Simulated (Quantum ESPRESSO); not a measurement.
# Collinear magnetic orders of RbNiCl3 with Quantum ESPRESSO

A self-consistent run ends on one state, which hangs on the start. Several orders of RbNiCl3 are started in Quantum ESPRESSO and their energies compared.

Program: Quantum ESPRESSO 7.5. Level of theory: PBE with U = 6 eV on Ni d (ortho-atomic projectors); plane waves with GBRV 1.5 PBE potentials, no spin-orbit coupling. Results are calculated unless marked as measured.

## (1) The structure

It takes space group P6_3/mmc (No. 194, hexagonal). Conventional cell: a = 6.955 Å, b = 6.955 Å, c = 5.906 Å, α = 90.00°, β = 90.00°, γ = 120.00°. Nearest to Rb lie 12 Cl at 3.48 to 3.64 Å. Nearest to Ni lie 6 Cl at 2.40 Å. Nearest to Cl lie 2 Ni at 2.40 Å and 4 Rb at 3.48 to 3.64 Å. Farther neighbours and most contacts between anions are not listed.

The cell comes from the Crystallography Open Database.

## (2) Start 1: ferro ++

The signs are those of the starting moments on the seeded atoms, the atoms that are given a moment.

The input, pw.in:

```
&CONTROL
  calculation = 'scf'
  prefix = 'pwscf'
  outdir = './tmp'
  pseudo_dir = './pseudo'
  disk_io = 'nowf'
/
&SYSTEM
  ibrav = 0
  celldm(1) = 8
  nat = 10
  ntyp = 3
  ecutwfc = 40
  ecutrho = 280
  nbnd = 64
  occupations = 'smearing'
  smearing = 'fd'
  degauss = 0.00367493
  nspin = 2
  starting_magnetization(1) = 0
  starting_magnetization(2) = 0.1111
  starting_magnetization(3) = 0
/
&ELECTRONS
  conv_thr = 2d-08
  electron_maxstep = 150
  mixing_beta = 0.3
/
ATOMIC_SPECIES
Rb     85.4678 rb_pbe_v1.uspp.F.UPF
Ni     58.6934 ni_pbe_v1.4.uspp.F.UPF
Cl     35.4500 cl_pbe_v1.4.uspp.F.UPF
CELL_PARAMETERS alat
   1.6428806495965    0.0000000000000    0.0000000000000
  -0.8214403247983    1.4227763779316    0.0000000000000
   0.0000000000000    0.0000000000000    1.3950903115050
ATOMIC_POSITIONS crystal
Rb      0.3333333333    0.6666666667    0.7500000000
Rb      0.6666666667    0.3333333333    0.2500000000
Ni      0.0000000000    0.0000000000    0.0000000000
Ni      0.0000000000    0.0000000000    0.5000000000
Cl      0.1566000000    0.8434000000    0.2500000000
Cl      0.3132000000    0.1566000000    0.7500000000
Cl      0.1566000000    0.3132000000    0.2500000000
Cl      0.8434000000    0.1566000000    0.7500000000
Cl      0.6868000000    0.8434000000    0.2500000000
Cl      0.8434000000    0.6868000000    0.7500000000
K_POINTS automatic
4 4 4 0 0 0
HUBBARD {ortho-atomic}
U Ni-3d 6.0000
```

On the command line:

```
$ OMP_NUM_THREADS=1 mpirun -n 4 pw.x -nk 4 -in pw.in > pw.out
```

Log:

```text
Program PWSCF v.7.5 starts

     Message from routine setup:
     using ibrav=0 with symmetry is DISCOURAGED, use correct ibrav instead

     K-points division:     npool     =       4
     Subspace diagonalization in iterative solution of the eigenvalue problem:

     G-vector sticks info
     --------------------
     sticks:   dense  smooth     PW     G-vecs:    dense   smooth      PW
     Sum        3319    1915    547               132005    57159    8549

     Using Slab Decomposition

     bravais-lattice index     =            0
     lattice parameter (alat)  =       8.0000  a.u.
     unit-cell volume          =    1669.6096 (a.u.)^3
     number of atoms/cell      =           10
     number of atomic types    =            3
     number of electrons       =        96.00
     number of Kohn-Sham states=           64
     kinetic-energy cutoff     =      40.0000  Ry
     charge density cutoff     =     280.0000  Ry
     scf convergence threshold =      2.0E-08
     mixing beta               =       0.3000
     number of iterations used =            8  plain     mixing
     Exchange-correlation=  SLA  PW   PBX  PBC
                           (   1   4   3   4   0   0   0)
     Hubbard projectors: ortho-atomic
     Hubbard parameters of DFT+U (Dudarev formulation) in eV:
     U(Ni-3d) =  6.0000

     Internal variables: lda_plus_u =T, lda_plus_u_kind = 0

     Internal variables: orbital_resolved =F, hub_pot_fix =F, apply_U = F

     celldm(1)=   8.000000  celldm(2)=   0.000000  celldm(3)=   0.000000
     celldm(4)=   0.000000  celldm(5)=   0.000000  celldm(6)=   0.000000

     crystal axes: (cart. coord. in units of alat)
               a(1) = (   1.642881   0.000000   0.000000 )
               a(2) = (  -0.821440   1.422776   0.000000 )
               a(3) = (   0.000000   0.000000   1.395090 )

     reciprocal axes: (cart. coord. in units 2 pi/alat)
               b(1) = (  0.608687  0.351426 -0.000000 )
               b(2) = (  0.000000  0.702851  0.000000 )
               b(3) = (  0.000000 -0.000000  0.716799 )

     PseudoPot. # 1 for Rb read from file:
     rb_pbe_v1.uspp.F.UPF
     Pseudo is Ultrasoft + core correction, Zval =  9.0
     Generated by new atomic code, or converted to UPF format
     Using radial grid of  881 points,  6 beta functions with:
                l(1) =   0
                l(2) =   0
                l(3) =   1
                l(4) =   1
                l(5) =   2
                l(6) =   2
     Q(r) pseudized with  8 coefficients,  rinner =    1.900   1.900   1.900
                                                       1.900   1.900

     PseudoPot. # 2 for Ni read from file:
     ni_pbe_v1.4.uspp.F.UPF
     Pseudo is Ultrasoft + core correction, Zval = 18.0
     Generated by new atomic code, or converted to UPF format
     Using radial grid of  865 points,  6 beta functions with:
                l(1) =   0
                l(2) =   0
                l(3) =   1
                l(4) =   1
                l(5) =   2
                l(6) =   2
     Q(r) pseudized with 10 coefficients,  rinner =    0.980   0.980   0.980
                                                       0.980   0.980

     PseudoPot. # 3 for Cl read from file:
     cl_pbe_v1.4.uspp.F.UPF
     Pseudo is Ultrasoft + core correction, Zval =  7.0
     Generated by new atomic code, or converted to UPF format
     Using radial grid of  909 points,  6 beta functions with:
                l(1) =   0
                l(2) =   0
                l(3) =   1
                l(4) =   1
                l(5) =   2
                l(6) =   2
     Q(r) pseudized with  8 coefficients,  rinner =    1.300   1.300   1.300
                                                       1.300   1.300

     atomic species   valence    mass     pseudopotential
     Rb                9.00    85.46780     Rb( 1.00)
     Ni               18.00    58.69340     Ni( 1.00)
     Cl                7.00    35.45000     Cl( 1.00)

     Starting magnetic structure
     atomic species   magnetization
     Rb              0.000
     Ni              0.111
     Cl              0.000

     24 Sym. Ops., with inversion, found (12 have fractional translation)

   Cartesian axes

     site n.     atom                  positions (alat units)
         1        Rb     tau(   1) = (  -0.0000000   0.9485176   1.0463177  )
         2        Rb     tau(   2) = (   0.8214403   0.4742588   0.3487726  )
         3        Ni     tau(   3) = (   0.0000000   0.0000000   0.0000000  )
         4        Ni     tau(   4) = (   0.0000000   0.0000000   0.6975452  )
         5        Cl     tau(   5) = (  -0.4355277   1.1999696   0.3487726  )
         6        Cl     tau(   6) = (   0.3859127   0.2228068   1.0463177  )
         7        Cl     tau(   7) = (  -0.0000000   0.4456136   0.3487726  )
         8        Cl     tau(   8) = (   1.2569680   0.2228068   1.0463177  )
         9        Cl     tau(   9) = (   0.4355277   1.1999696   0.3487726  )
        10        Cl     tau(  10) = (   0.8214403   0.9771628   1.0463177  )

     number of k points=    12  Fermi-Dirac smearing, width (Ry)=  0.0037
                       cart. coord. in units 2pi/alat
        k(    1) = (   0.0000000   0.0000000   0.0000000), wk =   0.0156250
        k(    2) = (   0.0000000   0.0000000   0.1791999), wk =   0.0312500
        k(    3) = (   0.0000000   0.0000000  -0.3583997), wk =   0.0156250
        k(    4) = (   0.0000000   0.1757128   0.0000000), wk =   0.0937500
        k(    5) = (   0.0000000   0.1757128   0.1791999), wk =   0.1875000
        [... 7 further k-points ...]

     Dense  grid:   132005 G-vectors     FFT dimensions: (  72,  72,  60)

     Smooth grid:    57159 G-vectors     FFT dimensions: (  54,  54,  48)

     Check: negative core charge=   -0.000003
     Generating pointlists ...
     new r_m :   0.3391 (alat units)  2.7124 (a.u.) for type    1
     new r_m :   0.2334 (alat units)  1.8674 (a.u.) for type    2
     new r_m :   0.2334 (alat units)  1.8674 (a.u.) for type    3

     Initial potential from superposition of free atoms

     starting charge      90.9889, renormalised to      96.0000

     negative rho (up, down):  1.238E-01 1.238E-01

     STARTING HUBBARD OCCUPATIONS:

     =================== HUBBARD OCCUPATIONS ===================
     ------------------------ ATOM    3 ------------------------
     Tr[ns(  3)] (up, down, total) =   5.00000  3.00000  8.00000
     Atomic magnetic moment for atom   3 =   2.00000
     [... lines left out ...]
     ------------------------ ATOM    4 ------------------------
     Tr[ns(  4)] (up, down, total) =   5.00000  3.00000  8.00000
     Atomic magnetic moment for atom   4 =   2.00000
     [... lines left out ...]
     Number of occupied Hubbard levels =   16.0000

     Atomic wfc used for Hubbard projectors are orthogonalized

     Starting wfcs are   70 randomized atomic wfcs

     Self-consistent Calculation

     iteration #  1     ecut=    40.00 Ry     beta= 0.30
     Davidson diagonalization with overlap
     ethr =  1.00E-02,  avg # of iterations =  5.0

     =================== HUBBARD OCCUPATIONS ===================
     ------------------------ ATOM    3 ------------------------
     Tr[ns(  3)] (up, down, total) =   4.51717  1.84736  6.36454
     Atomic magnetic moment for atom   3 =   2.66981
     [... lines left out ...]
     ------------------------ ATOM    4 ------------------------
     Tr[ns(  4)] (up, down, total) =   4.51717  1.84736  6.36454
     Atomic magnetic moment for atom   4 =   2.66981
     [... lines left out ...]
     Number of occupied Hubbard levels =   12.7291

     negative rho (up, down):  1.205E-01 1.200E-01

     total energy              =    -987.49134006 Ry
     estimated scf accuracy    <      19.14031965 Ry

     total magnetization       =     5.08 Bohr mag/cell
     absolute magnetization    =     6.13 Bohr mag/cell

     iteration #  2     ecut=    40.00 Ry     beta= 0.30
     Davidson diagonalization with overlap
     ethr =  1.00E-02,  avg # of iterations =  3.2

     negative rho (up, down):  1.188E-01 1.183E-01

     total energy              =    -991.28547234 Ry
     estimated scf accuracy    <      15.58066617 Ry

     total magnetization       =     1.27 Bohr mag/cell
     absolute magnetization    =     1.31 Bohr mag/cell

     iteration #  3     ecut=    40.00 Ry     beta= 0.30
     Davidson diagonalization with overlap
     ethr =  1.00E-02,  avg # of iterations =  2.0

     negative rho (up, down):  1.173E-01 1.166E-01

     total energy              =    -993.16423457 Ry
     estimated scf accuracy    <       0.44526643 Ry

     total magnetization       =     4.00 Bohr mag/cell
     absolute magnetization    =     4.14 Bohr mag/cell

     [... further iterations left out ...]

     iteration # 13     ecut=    40.00 Ry     beta= 0.30
     Davidson diagonalization with overlap
     ethr =  3.47E-09,  avg # of iterations =  1.8

     negative rho (up, down):  1.162E-01 1.151E-01

     total energy              =    -993.29126073 Ry
     estimated scf accuracy    <       0.00000204 Ry

     total magnetization       =     4.00 Bohr mag/cell
     absolute magnetization    =     4.13 Bohr mag/cell

     iteration # 14     ecut=    40.00 Ry     beta= 0.30
     Davidson diagonalization with overlap
     ethr =  2.12E-09,  avg # of iterations =  2.1

     negative rho (up, down):  1.162E-01 1.150E-01

     total energy              =    -993.29126466 Ry
     estimated scf accuracy    <       0.00000012 Ry

     total magnetization       =     4.00 Bohr mag/cell
     absolute magnetization    =     4.13 Bohr mag/cell

     iteration # 15     ecut=    40.00 Ry     beta= 0.30
     Davidson diagonalization with overlap
     ethr =  1.25E-10,  avg # of iterations =  4.1

     negative rho (up, down):  1.162E-01 1.150E-01

     total energy              =    -993.29126586 Ry
     estimated scf accuracy    <       0.00000006 Ry

     total magnetization       =     4.00 Bohr mag/cell
     absolute magnetization    =     4.13 Bohr mag/cell

     iteration # 16     ecut=    40.00 Ry     beta= 0.30
     Davidson diagonalization with overlap
     ethr =  6.58E-11,  avg # of iterations =  1.8

     negative rho (up, down):  1.162E-01 1.150E-01

     Magnetic moment per site  (integrated on atomic sphere of radius R)
     atom   1 (R=0.339)  charge=  7.7704  magn=  0.0025
     atom   2 (R=0.339)  charge=  7.7704  magn=  0.0025
     atom   3 (R=0.233)  charge= 16.1870  magn=  1.6756
     atom   4 (R=0.233)  charge= 16.1870  magn=  1.6756
     atom   5 (R=0.233)  charge=  5.2556  magn=  0.0822
     atom   6 (R=0.233)  charge=  5.2556  magn=  0.0822
     atom   7 (R=0.233)  charge=  5.2556  magn=  0.0822
     atom   8 (R=0.233)  charge=  5.2556  magn=  0.0822
     atom   9 (R=0.233)  charge=  5.2556  magn=  0.0822
     atom  10 (R=0.233)  charge=  5.2556  magn=  0.0822

     End of self-consistent calculation

     =================== HUBBARD OCCUPATIONS ===================
     ------------------------ ATOM    3 ------------------------
     Tr[ns(  3)] (up, down, total) =   4.97589  3.30499  8.28088
     Atomic magnetic moment for atom   3 =   1.67089
     [... lines left out ...]
     ------------------------ ATOM    4 ------------------------
     Tr[ns(  4)] (up, down, total) =   4.97589  3.30499  8.28088
     Atomic magnetic moment for atom   4 =   1.67089
     [... lines left out ...]
     Number of occupied Hubbard levels =   16.5618

     [... lines left out ...]
     the Fermi energy is     5.1977 ev

!    total energy              =    -993.29126700 Ry
     estimated scf accuracy    <          2.7E-09 Ry
     smearing contrib. (-TS)   =      -0.00000000 Ry
     internal energy E=F+TS    =    -993.29126700 Ry

     The total energy is F=E-TS. E is the sum of the following terms:
     one-electron contribution =    -895.50505955 Ry
     hartree contribution      =     479.41620737 Ry
     xc contribution           =    -154.24642358 Ry
     ewald contribution        =    -423.10225412 Ry
     Hubbard energy            =       0.14626288 Ry

     total magnetization       =     4.00 Bohr mag/cell
     absolute magnetization    =     4.13 Bohr mag/cell

     convergence has been achieved in  16 iterations

=------------------------------------------------------------------------------=
   JOB DONE.
=------------------------------------------------------------------------------=
```

Run time: 94 s. Hardware: 4 MPI ranks of Intel Xeon Platinum 8488C (Sapphire Rapids), shared host; peak memory 1.2 GiB; 6.3 min of CPU time.

Spin moment in the atom's sphere by atom:

```
atom  spin moment in the atom's sphere (μB)
 Rb1                                   0.00
 Rb2                                   0.00
 Ni3                                   1.68
 Ni4                                   1.68
 Cl5                                   0.08
 Cl6                                   0.08
 Cl7                                   0.08
 Cl8                                   0.08
 Cl9                                   0.08
Cl10                                   0.08
```

This step gave:

```yaml
smearing_term_ts: 2.63e-13 eV
magnetization: 4 μB
absolute_magnetization: 4.131 μB
final_state: ferromagnetic
```

[end of part 1 of 2]

[Logs and program files are shortened in this print: banners, set-up blocks, solver, clock and traceback lines can be left out without a mark of their own.]

[Logs are printed without paths, hosts, clocks, repeated set-up lines and the standing remarks that a program may print on its own settings, such as how far it seeks lower states.]

[Hosts, paths, dates, database ids (printed as entryN), source tags and the programs' standing remarks are cut or masked in the printed files.]

[Where a cell is said to come from a database of computed structures, the database is the Materials Project.]
